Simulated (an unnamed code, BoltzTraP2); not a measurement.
# Band extrema and thermoelectric coefficients of CuI (Marshite)

How do electrons and holes move in CuI (Marshite)? Find the band edges, their curvature and the transport coefficients against doping.

Method: DFT LDA, scalar-relativistic, plane waves, PAW, in the unnamed code.

The database entry behind the starting cell differs from later determinations by our own check (about 0.15 % long (mineral sample)), so it need not match the best structure at ambient conditions.

### Step 1. Set-up

The structure is cubic, space group F-43m (No. 216). The conventional cell has a = 6.063 Å, b = 6.063 Å, c = 6.063 Å, α = 90.00°, β = 90.00°, γ = 90.00°. Nearest to Cu lie 4 I at 2.63 Å. I has 4 Cu at 2.63 Å nearest. Farther neighbours and most contacts between anions are not listed.

### Step 2. A first look on a coarse mesh

A cheap first run: it tells metal from semiconductor and sets the mesh and the occupations of what follows.

The input, input.yaml:

```yaml
crystal:
  lattice:
    - [0.0, 3.0315, 3.0315]
    - [3.0315, 0.0, 3.0315]
    - [3.0315, 3.0315, 0.0]
  atoms:
    - { symbol: Cu, position: [0.75, 0.75, 0.75], spin: 1.0 }
    - { symbol: I, position: [0.0, 0.0, 0.0] }
kpoints:
  mp_grid: { grid: [6, 6, 6] }
hamiltonian:
  xc: lda
scf:
  occupations: { method: gaussian, width: 0.05 }
output:
  forces: true
  stress: true
  eigenvalues: true
  populations: true
magnetization:
  spin_polarized: true
```

On the command line:

```console
$ dft run input.yaml --threads 4 --pin off --max-ram 9216MiB --backend cpu --events-out ev --progress --plain --runs-dir out
```

Numbers of over 12 decimals in the logs are rounded to 6 here.

Output:

```text
Engine: dft, aarch64-unknown-linux-gnu
Pseudopotentials: kind: paw
Pseudopotential: Cu, paw, valence charge 19, recommended cutoff 420 eV (normal), Cu.paw
Pseudopotential: I, paw, valence charge 17, recommended cutoff 420 eV (normal), I.paw
Functional definition: SPW92
  exchange = slater_x
  correlation = pw_c
Crystal: 2 atoms, lattice volume = 55.719 Å³
Basis set: ecut = 420 eV, 1067 PW (Γ)
Bands: 23, of which v1, the nominal top of the filled ones, is band 18 counted from 1 (17 counted from 0)
Symmetry: 24 space group operations
Space group: F-43m (ITA 216), of the structure as read, at distance tolerance 3.8e-5 Å
Magnetic group: BNS 216.74 (UNI 1576), of the structure as read, at distance tolerance 3.8e-5 Å
k-points: 16 of 216 (time reversal used)
Non-local potential: Cu, projectors of the file, l = 0: 3, l = 1: 2, l = 2: 3, l = 3: 1
Non-local potential: I, projectors of the file, l = 0: 2, l = 1: 2, l = 2: 2, l = 3: 2
PAW form: soft (Blöchl's): semilocal exchange-correlation on the pseudo side does not see the compensation charge
PAW frozen core: Cu, regenerated for the run's functional, and the local potential with it (the file was generated under x = pbe(κ = 0.804, μ = 0.219515), c = pbe(β = 0.066725))
PAW frozen core: I, regenerated for the run's functional, and the local potential with it (the file was generated under x = pbe(κ = 0.804, μ = 0.219515), c = pbe(β = 0.066725))
PAW one-centre angular grid: Cu, 590 points (default); XC on 64 Gauss nodes
PAW one-centre angular grid: I, 590 points (default); XC on 64 Gauss nodes
Initial density: superposition of atomic densities (chi_scale 0.1, normalization cell, long waves kept (reshape's long-wave potential 0.00 eV rms))
Starting moments: Σ|m| = 1 μB on 1 of 2 sites
Initial wavefunctions: pseudopotential atomic-orbital guess
Functional: x = slater, c = lda
SCF iter   1: F=—  HF=-13912.437483 eV  |F-HF|=—  |Δ(HF+E_count)|=         —  Δρ=9.41e-2 (↑3.48e-2 ↓9.41e-2)  dr2=3.19e0  dr2_m=1.96e0  M=0.000 μB ∫|m|=0.111 μB  β_m=0.30  ethr=3.10e-3  ⟨swp⟩=6.1  Hψ=3461  notcnv=0
preconditioner: auto → none  [insulator: Δε(μ)=1.107 eV  Ē_g=10.697 eV  σ=0.050 eV  W_gap=1.00  n_scr=14 (ndim 8)  ℏωp=21.1 eV  f_vac=0.154  D(μ)=0.00/eV (n_scr^D=0)  ε∞_Penn≈4.9]
SCF iter   2: F=—  HF=-13911.714219 eV  |F-HF|=—  |Δ(HF+E_count)|=   7.23e-1  Δρ=6.09e-2 (↑6.09e-2 ↓2.67e-2)  dr2=4.47e-1  dr2_m=9.27e-1  M=0.000 μB ∫|m|=0.131 μB  β_m=0.30  ethr=3.10e-3  ⟨swp⟩=3.9  Hψ=1790  notcnv=0  defer=32
SCF iter   3: F=—  HF=-13911.653206 eV  |F-HF|=—  |Δ(HF+E_count)|=   6.10e-2  Δρ=3.57e-2 (↑2.85e-2 ↓3.57e-2)  dr2=9.56e-2  dr2_m=5.17e-1  M=0.000 μB ∫|m|=0.084 μB  β_m=0.30  ethr=1.24e-3  ⟨swp⟩=2.1  Hψ=1356  notcnv=0  defer=31
SCF iter   4: F=—  HF=-13911.671274 eV  |F-HF|=—  |Δ(HF+E_count)|=   1.81e-2  Δρ=2.61e-2 (↑2.61e-2 ↓2.00e-2)  dr2=1.46e-2  dr2_m=2.69e-1  M=0.000 μB ∫|m|=0.069 μB  β_m=0.30  ethr=2.65e-4  ⟨swp⟩=3.0  Hψ=1249  notcnv=0  defer=31
SCF iter   5: F=—  HF=-13911.696828 eV  |F-HF|=—  |Δ(HF+E_count)|=   2.56e-2  Δρ=1.71e-2 (↑1.71e-2 ↓1.66e-2)  dr2=2.56e-4  dr2_m=1.45e-1  M=0.000 μB ∫|m|=0.052 μB  β_m=0.30  ethr=4.05e-5  ⟨swp⟩=2.0  Hψ=1408  notcnv=0  defer=32
SCF iter   6: F=—  HF=-13911.705676 eV  |F-HF|=—  |Δ(HF+E_count)|=   8.85e-3  Δρ=1.36e-2 (↑1.36e-2 ↓1.11e-2)  dr2=2.41e-3  dr2_m=7.77e-2  M=0.000 μB ∫|m|=0.040 μB  β_m=0.30  ethr=7.11e-7  ⟨swp⟩=2.5  Hψ=1341  notcnv=0  defer=32
SCF iter   7: F=—  HF=-13911.709726 eV  |F-HF|=—  |Δ(HF+E_count)|=   4.05e-3  Δρ=9.31e-3 (↑9.31e-3 ↓8.83e-3)  dr2=7.92e-5  dr2_m=4.20e-2  M=0.000 μB ∫|m|=0.030 μB  β_m=0.30  ethr=7.11e-7  ⟨swp⟩=2.6  Hψ=1293  notcnv=0  defer=32
Mixer restart at iter 7: flushing history
spin-set hold released at iteration 7 (site moments contracting): the magnetisation degrees of freedom join the quasi-Newton model from the next iteration; the mixer history was flushed
SCF iter   8: F=—  HF=-13911.711884 eV  |F-HF|=—  |Δ(HF+E_count)|=   2.16e-3  Δρ=6.73e-3 (↑6.73e-3 ↓6.63e-3)  dr2=5.70e-6  dr2_m=2.28e-2  M=0.000 μB ∫|m|=0.023 μB  β_m=0.65  ethr=2.20e-7  ⟨swp⟩=2.0  Hψ=1090  notcnv=0  defer=32
SCF iter   9: F=—  HF=-13911.714904 eV  |F-HF|=—  |Δ(HF+E_count)|=   3.02e-3  Δρ=1.19e-3 (↑1.19e-3 ↓1.06e-3)  dr2=1.81e-3  dr2_m=5.37e-6  M=0.000 μB ∫|m|=0.002 μB  β_m=0.44  ethr=1.58e-8  ⟨swp⟩=3.3  Hψ=1714  notcnv=0  defer=32
SCF iter  10: F=—  HF=-13911.714472 eV  |F-HF|=—  |Δ(HF+E_count)|=   4.32e-4  Δρ=1.64e-4 (↑1.32e-4 ↓1.64e-4)  dr2=1.61e-5  dr2_m=5.43e-6  M=0.000 μB ∫|m|=0.002 μB  β_m=0.59  ethr=1.58e-8  ⟨swp⟩=3.9  Hψ=1639  notcnv=0  defer=32
SCF iter  11: F=—  HF=-13911.714479 eV  |F-HF|=—  |Δ(HF+E_count)|=   7.15e-6  Δρ=6.73e-5 (↑4.71e-5 ↓6.73e-5)  dr2=9.70e-7  dr2_m=1.36e-6  M=0.000 μB ∫|m|=0.001 μB  β_m=0.80  ethr=1.58e-8  ⟨swp⟩=2.0  Hψ=1154  notcnv=0  defer=32
SCF iter  12: F=—  HF=-13911.714482 eV  |F-HF|=—  |Δ(HF+E_count)|=   2.94e-6  Δρ=5.08e-6 (↑4.70e-6 ↓5.08e-6)  dr2=1.50e-8  dr2_m=9.39e-9  M=0.000 μB ∫|m|=0.000 μB  β_m=0.83  ethr=2.78e-10  ⟨swp⟩=9.8  Hψ=4147  notcnv=0
SCF iter  13: F=—  HF=-13911.714482 eV  |F-HF|=—  |Δ(HF+E_count)|=   1.11e-8  Δρ=1.83e-6 (↑1.83e-6 ↓7.74e-7)  dr2=4.27e-9  dr2_m=5.07e-10  M=0.000 μB ∫|m|=0.000 μB  β_m=0.73  ethr=4.18e-11  ⟨swp⟩=4.0  Hψ=2152  notcnv=0
SCF iter  14: F=—  HF=-13911.714482 eV  |F-HF|=—  |Δ(HF+E_count)|=   1.41e-9  Δρ=5.38e-7 (↑2.92e-7 ↓5.38e-7)  dr2=9.61e-11  dr2_m=6.24e-11  M=0.000 μB ∫|m|=0.000 μB  β_m=0.76  ethr=1.19e-11  ⟨swp⟩=3.0  Hψ=1874  notcnv=0
SCF iter  15: F=-13911.714482 eV  HF=-13911.714482 eV  |F-HF|=0.00e0  |Δ(HF+E_count)|=  5.09e-11  Δρ=5.53e-8 (↑4.29e-8 ↓5.53e-8)  dr2=2.49e-13  dr2_m=1.19e-12  M=0.000 μB ∫|m|=0.000 μB  ethr=1.00e-12  ⟨swp⟩=2.0  Hψ=1440  notcnv=0
SCF 1 converged in 15 iterations: F = -13911.714482 eV  dr2 = 2.49e-13
  greatest PAW one-centre occupation: 1.000 electrons in one spin orbital (limit 2), on the Cu atom at site 0 (counted from 0), in its partial waves of l = 0
WARN: the starting moments were not kept: the SCF closed with an absolute magnetisation of 1.0e-6 μB, where they sum to 1 μB in size (1 site). That is at most 0.1 of that sum. Measured as dr2_m measures the in/out step, that magnetisation stands 2.1e-13 eV from none, at or under the dr2_threshold of 1.0e-7 eV: it is no larger than a step whose dr2_m would equal this threshold. The system may hold no moment; this SCF  [...]
SCF converged after 15 iterations
Magnetization: 0.0000 μB (18.0000 up, 18.0000 down)
Absolute magnetization: 0.0000 μB (∫|ρ↑−ρ↓|, with the PAW one-centre terms)
Spin contamination: 0.0000 ħ² per cell (⟨S²⟩ above its minimum at these occupations)
Per-site moments (μB) at R_I (Å): [(7.0898610538368075e-9, 1.082959), (2.4191162178564427e-7, 1.082959)]
Free energy (F): -13911.714482 eV
Harris-Foulkes:  -13911.714482 eV  (|F-HF|=0.00e0)
Internal energy: -13911.714482 eV  (E = F + TS)
E sigma→0 (E₀):  -13911.714482 eV
Fermi energy:    8.244325 eV
--- Per-component energies (eV) ---
  E_band       = -876.485525
  E_kinetic    = 490.771039
  E_local      = -7630.650798  (includes V_loc(G=0)·N_el)
  E_nonlocal   = 322.333853
  E_hartree    = 3538.480866
  E_xc         = -214.016309
  E_vxc        = -241.151033  (∫ρ·V_xc dr)
  E_paw        = -6265.732855  (= ΣΔE_a)
  E_vpaw       = -894.750565  (= ΣTr[D̂ρ^β])
  E_aug_tail   = 0.000299  (compensation charges beyond the density's cutoff)
  E_ewald      = -4154.131452
  E_core_change = 1.230875  (= ΣΔE_core)
  E_smearing   = -0.000000  (= −TS)
  E_closure    = 0.000000  (closes the sum)
  Σ components = -13911.714482   (vs F -13911.714482, Δ=0.00e0)
--- Forces (eV/Å), atoms counted from 1 ---
  atom   1  Cu     0.00000000     0.00000000     0.00000000
  atom   2  I     -0.00000000     0.00000000     0.00000000
  max |Σ_I F_I| component: 1.85e-17 eV/Å
--- Stress (GPa, compression-positive) ---
       -4.404215      -0.000000      -0.000000
       -0.000000      -4.404215       0.000000
       -0.000000       0.000000      -4.404215
  P = ⅓ Tr σ = -4.4042 GPa (-44.042 kbar)
--- Band table (eV; the first three rows and the last of 32) ---
  k-point 0 ↑: bands = [... 14 lower, 5.8664, 7.7746, 7.7746, 7.7746, 8.7112, 12.6462, 12.6462, 12.6462, ... 1 higher]
  k-point 1 ↑: bands = [... 14 lower, 5.8574, 6.8607, 7.5772, 7.5772, 9.6913, 12.5857, 12.9940, 12.9940, ... 1 higher]
  k-point 2 ↑: bands = [... 14 lower, 5.8679, 6.1642, 7.2241, 7.2241, 9.8925, 13.2522, 13.2522, 14.0637, ... 1 higher]
  k-point 15 ↓: bands = [... 14 lower, 5.8246, 5.9475, 6.1422, 6.4327, 11.5520, 11.6335, 14.8040, 14.8569, ... 1 higher]
--- Löwdin populations: 2 sites ---
  site symbol       q [e]    m [muB]
     0     Cu     18.5621    -0.0000
     1      I     17.2565     0.0000
  spilling = 0.005040 (of n_electrons = 36.000000)
```

It took 2.5 s on 4 threads of Arm Neoverse V2, shared host; peak memory 0.34 GiB.

Reading the cycles: dr2 is the Hartree energy of the density residual (eV), the measure of convergence; HF is the Harris–Foulkes estimate of the energy, which meets the free energy F at convergence.

Numbers from this step:

```
free energy                         : -13911.7145 eV
pressure                            : -4.404 GPa
energy per atom                     : -6955.8572 eV
volume per atom                     : 27.86 Å³
gap by spin                         : 0.9366, 0.9366 eV
VBM k                               : 0, 0, 0
CBM k                               : 0, 0, 0
gap on the ground-state mesh        : 0.9366 eV
direct gap on the ground-state mesh : 0.9366 eV
```

The cell starts stretched (-4.4 GPa), and the mesh shows a gap of 0.94 eV.

### Step 3. The cell as tabulated

The cell keeps its given size, so that the results do not carry the functional's error in volume. Symmetry or small forces leave the ions in place.

The input, input.yaml:

```yaml
crystal:
  lattice:
    - [0.0, 3.0315, 3.0315]
    - [3.0315, 0.0, 3.0315]
    - [3.0315, 3.0315, 0.0]
  atoms:
    - { symbol: Cu, position: [0.75, 0.75, 0.75] }
    - { symbol: I, position: [0.0, 0.0, 0.0] }
kpoints:
  mp_grid: { grid: [8, 8, 8] }
hamiltonian:
  xc: lda
scf:
  occupations: { method: gaussian, width: 0.02 }
output:
  forces: true
  stress: true
  eigenvalues: true
  populations: true
  write_density: true
  write_potential: true
  elf: true
  volumetric_format: npy
```

Output:

```text
[...]
Crystal: 2 atoms, lattice volume = 55.719 Å³
Basis set: ecut = 420 eV, 1067 PW (Γ)
Bands: 22, of which v1, the nominal top of the filled ones, is band 18 counted from 1 (17 counted from 0)
Symmetry: 24 space group operations
[...]
k-points: 29 of 512 (time reversal used)
[...]
SCF iter   1: F=—  HF=-13911.724547 eV  |F-HF|=—  |Δ(HF+E_count)|=         —  Δρ=1.04e-2  dr2=2.65e-2  ethr=1.77e-3  ⟨swp⟩=6.4  Hψ=3180  notcnv=0
[...]
SCF iter   6: F=-13911.717197 eV  HF=-13911.717197 eV  |F-HF|=7.42e-10  |Δ(HF+E_count)|=   4.26e-7  Δρ=3.98e-6  dr2=5.21e-9  ethr=2.78e-10  ⟨swp⟩=8.5  Hψ=4816  notcnv=0
SCF 1 converged in 6 iterations: F = -13911.717197 eV  dr2 = 5.21e-9
[...]
SCF converged after 6 iterations
Free energy (F): -13911.717197 eV
[...]
Internal energy: -13911.717197 eV  (E = F + TS)
E sigma→0 (E₀):  -13911.717197 eV
Fermi energy:    8.241886 eV
[...]
--- Stress (GPa, compression-positive) ---
       -4.424131       0.000000      -0.000000
        0.000000      -4.424131       0.000000
        0.000000       0.000000      -4.424131
  P = ⅓ Tr σ = -4.4241 GPa (-44.241 kbar)
--- Band table (eV; the first three rows and the last of 29) ---
  k-point 0: bands = [... 14 lower, 5.8650, 7.7727, 7.7727, 7.7727, 8.7106, 12.6457, 12.6457, 12.6457]
  k-point 1: bands = [... 14 lower, 5.8588, 7.1112, 7.6547, 7.6547, 9.4465, 12.5130, 12.8640, 12.8640]
  k-point 2: bands = [... 14 lower, 5.8557, 6.4486, 7.3948, 7.3948, 9.9088, 13.1468, 13.2007, 13.2007]
  k-point 28: bands = [... 14 lower, 5.8179, 5.9466, 6.1155, 6.4702, 12.2280, 12.3594, 13.7111, 14.0811]
--- Löwdin populations: 2 sites ---
  site symbol       q [e]
     0     Cu     18.5628
     1      I     17.2554
  spilling = 0.005049 (of n_electrons = 36.000000)
```

The job ended after 1.2 s (4 threads; peak memory 0.37 GiB; 4.2 s of CPU time).

This step gave:

```yaml
free_energy: -13911.7172 eV
pressure: -4.424 GPa
energy_per_atom: -6955.8586 eV
gap_on_the_ground_state_mesh: 0.9378 eV
direct_gap_on_the_ground_state_mesh: 0.9378 eV
```

Electrostatic potential energy in the ac plane of a cell with a along [110], b along [-110] and c along [001] of the cube at fractional y = 0.000, with atoms of Cu and I within 0.2 Å of it. With pseudopotentials it is smooth inside the atoms' cores, unlike the true potential.

Ten even steps from '0' (-40 eV) to '9' (13 eV), each cell a mean:
```
975899998659975899998659
656899999755656899999755
678999999986678999999986
999999999999999999999999
999999999999999999999999
999999999999999999999999
999999999999999999999999
999999999999999999999999
999999999999999999999999
999986679999999986679999
999851037999999851037999
999720005999999720005999
889730016888889730016888
567863258865567863258865
765888888757765888888757
985799998669985799998669
```
Columns run along a (8.6 Å; values clipped at the 3rd and 97th percentile), rows up along c (6.1 Å), edges of the conventional cell, whose origin can differ from the input's. Atoms in or near the plane, at fractional coordinates: Cu at (0.75, 0.25), Cu at (0.25, 0.25), I at (0.50, 0.00), I at (0.00, 0.00).

Valence density in the ac plane of a cell with a along [110], b along [-110] and c along [001] of the cube at fractional y = 0.000, with atoms of Cu and I within 0.2 Å of it. It is the smooth field of the valence electrons, not physical close to the nuclei.

Values in e/Å³, 9 rows by 16 columns, each cell a mean:
```
 8  1  0  0  0  0  1  6  8  1  0  0  0  0  1  6
 1  0  0  0  0  0  0  0  1  0  0  0  0  0  0  0
 0  0  0  0  0  0  0  0  0  0  0  0  0  0  0  0
 0  0  0  0  0  0  0  0  0  0  0  0  0  0  0  0
 0  0  0  0  0  0  0  0  0  0  0  0  0  0  0  0
 0  0  0  1  2  0  0  0  0  0  0  1  2  0  0  0
 0  0  1 20 33  2  0  0  0  0  1 20 33  2  0  0
 1  1  0  4  6  1  0  1  1  1  0  4  6  1  0  1
11  2  0  0  0  0  1  8 11  2  0  0  0  0  1  8
```
Columns run along a (8.6 Å), rows up along c (6.1 Å), edges of the conventional cell, whose origin can differ from the input's. Atoms in or near the plane, at fractional coordinates: Cu at (0.75, 0.25), Cu at (0.25, 0.25), I at (0.50, 0.00), I at (0.00, 0.00).

ELF in the ac plane of a cell with a along [110], b along [-110] and c along [001] of the cube at fractional y = 0.000, with atoms of Cu and I within 0.2 Å of it. It is the smooth field of the valence electrons, not physical close to the nuclei.

Ten even steps from '0' (0.01) to '9' (0.78), each cell a mean:
```
357851137863357851137863
678741026876678741026876
888520014788888520014788
765200001367765200001367
321000000012321000000012
000000000000000000000000
000000000000000000000000
000011110000000011110000
000111111100000111111100
001122222100001122222100
111224432111111224432111
542238952234542238952234
875226842378875226842378
787422322687787422322687
468731125875468731125875
447852137863447852137863
```
Columns run along a (8.6 Å), rows up along c (6.1 Å), edges of the conventional cell, whose origin can differ from the input's. Atoms in or near the plane, at fractional coordinates: Cu at (0.75, 0.25), Cu at (0.25, 0.25), I at (0.50, 0.00), I at (0.00, 0.00).

### Step 4. Bands over the whole zone

A mesh of 18×18×18 points at fixed density shows where the extrema lie and feeds the interpolation.

input.yaml, the sections that differ from step 3:

```yaml
kpoints:
  mp_grid: { grid: [8, 8, 8] }
  band_path:
    path:
      - [[0.0, 0.0, 0.0], [-0.5, -0.5, 0.0], [-0.375, -0.375, 0.25]]
      - [[-0.375, 0.0, 0.375], [0.0, 0.0, 0.0], [0.0, 0.0, 0.5], [-0.5, -0.25, 0.25], [-0.5, -0.5, 0.0]]
    npoints: 8
scf:
  occupations: { method: gaussian, width: 0.01 }
  n_extra_bands: 8
output:
  eigenvalues: true
  boltztrap: { nscf_kmesh: [18, 18, 18] }
checkpoint:
  read: start.run
  write: ck
  compress: false
  write_wavefunctions: false
  write_every: 100000
# crystal, hamiltonian: as in step 3
```

Output:

```text
[...]
Crystal: 2 atoms, lattice volume = 55.719 Å³
Basis set: ecut = 420 eV, 1067 PW (Γ)
Bands: 26, of which v1, the nominal top of the filled ones, is band 18 counted from 1 (17 counted from 0)
Symmetry: 24 space group operations
[...]
k-points: 29 of 512 (time reversal used)
[...]
Stability of the state it starts from, as read at its close in the unpolarized treatment: not read negative (Ritz values of 1 − χ₀K, real part plus size of imaginary part, from 0.98 to 4.2, by its mixing steps under the symmetry group of the SCF that read it)
[...]
iter 1 solved again at ethr=3.99e-7 eV; its pass at ethr=3.10e-3 eV (dr2=1.44e-4 eV) is discarded
SCF iter   1: F=—  HF=-13911.717200 eV  |F-HF|=—  |Δ(HF+E_count)|=         —  Δρ=3.09e-6  dr2=3.83e-9  ethr=3.99e-7  ⟨swp⟩=3.2  Hψ=5788  notcnv=0
eigensolver tolerance schedule: the retry pair's looser diagonalisation over-reported the residual by 37492.37 of it (diagonalisation noise at an unbounded share of the residual, at the tolerance the schedule requests for it); recorded, not acted on — ethr = c·dr2/N_el stays at c = 1.0e-1
[...]
SCF iter   2: F=—  HF=-13911.717197 eV  |F-HF|=—  |Δ(HF+E_count)|=   2.86e-6  Δρ=3.02e-6  dr2=2.46e-9  ethr=1.06e-11  ⟨swp⟩=5.8  Hψ=3285  notcnv=0
SCF iter   3: F=-13911.717197 eV  HF=-13911.717197 eV  |F-HF|=1.06e-8  |Δ(HF+E_count)|=   2.38e-9  Δρ=4.71e-6  dr2=7.99e-9  ethr=6.84e-12  ⟨swp⟩=1.0  Hψ=2146  notcnv=0
SCF 1 converged in 3 iterations: F = -13911.717197 eV  dr2 = 7.99e-9
[...]
NSCF: frozen V_eff on 50 k-points
[...]
SCF converged after 3 iterations
Free energy (F): -13911.717197 eV
[...]
Internal energy: -13911.717197 eV  (E = F + TS)
E sigma→0 (E₀):  -13911.717197 eV
Fermi energy:    8.241638 eV
[...]
--- Band table (eV; the first three rows and the last of 29) ---
  k-point 0: bands = [... 14 lower, 5.8649, 7.7726, 7.7726, 7.7726, 8.7105, 12.6457, 12.6457, 12.6457, ... 4 higher]
  k-point 1: bands = [... 14 lower, 5.8587, 7.1111, 7.6546, 7.6546, 9.4465, 12.5130, 12.8639, 12.8639, ... 4 higher]
  k-point 2: bands = [... 14 lower, 5.8556, 6.4485, 7.3947, 7.3947, 9.9088, 13.1467, 13.2007, 13.2007, ... 4 higher]
  k-point 28: bands = [... 14 lower, 5.8178, 5.9465, 6.1154, 6.4701, 12.2280, 12.3594, 13.7111, 14.0810, ... 4 higher]
```

Wall time 6.9 s (4 threads); peak memory 0.4 GiB.

This step gave:

| Quantity | Value |
| --- | --- |
| gap on the ground-state mesh | 0.9379 eV |
| direct gap on the ground-state mesh | 0.9379 eV |

The electronic bands at the labelled points (eV, zero at the Fermi level of the run; v1 is the highest filled band, c1 the lowest empty one):

| point | v4 | v3 | v2 | v1 | c1 | c2 | c3 | c4 |
| --- | --- | --- | --- | --- | --- | --- | --- | --- |
| Γ | -2.38 | -0.47 | -0.47 | -0.47 | 0.47 | 4.40 | 4.40 | 4.40 |
| halfway | -2.33 | -1.61 | -1.37 | -1.37 | 2.67 | 2.81 | 6.30 | 6.30 |
| X | -2.32 | -2.29 | -2.01 | -2.01 | 2.15 | 2.37 | 8.53 | 9.21 |
| halfway | -2.33 | -2.31 | -2.00 | -1.94 | 2.32 | 2.85 | 7.83 | 8.49 |
| U | -2.35 | -2.24 | -2.03 | -1.75 | 2.55 | 4.09 | 6.98 | 7.38 |
| jump to K | -2.35 | -2.24 | -2.03 | -1.75 | 2.55 | 4.09 | 6.98 | 7.38 |
| halfway | -2.35 | -1.85 | -1.57 | -0.87 | 2.53 | 4.43 | 5.04 | 5.17 |
| Γ | -2.38 | -0.47 | -0.47 | -0.47 | 0.47 | 4.40 | 4.40 | 4.40 |
| halfway | -2.39 | -1.79 | -0.85 | -0.85 | 1.67 | 4.91 | 4.96 | 4.96 |
| L | -2.35 | -2.31 | -1.19 | -1.19 | 1.56 | 4.94 | 4.94 | 6.76 |
| halfway | -2.37 | -2.25 | -1.81 | -1.50 | 2.94 | 4.14 | 5.71 | 6.87 |
| W | -2.42 | -2.29 | -2.13 | -1.77 | 3.99 | 4.12 | 5.47 | 5.84 |
| halfway | -2.40 | -2.30 | -2.07 | -1.86 | 2.83 | 2.98 | 7.23 | 7.38 |
| X | -2.32 | -2.29 | -2.01 | -2.01 | 2.15 | 2.37 | 8.53 | 9.21 |

The path shows a direct gap of 0.94 eV (valence top at Γ, conduction bottom at Γ).

(Part 1 of 2 ends here.)

[Launcher and loader lines and one remark on files are left out of these logs.]

[Logs are printed without paths, hosts, clocks, repeated set-up lines and the standing remarks that a program may print on its own settings, such as how far it seeks lower states.]

[Hosts, paths, dates, database ids (printed as entryN), source tags and the programs' standing remarks are cut or masked in the printed files.]
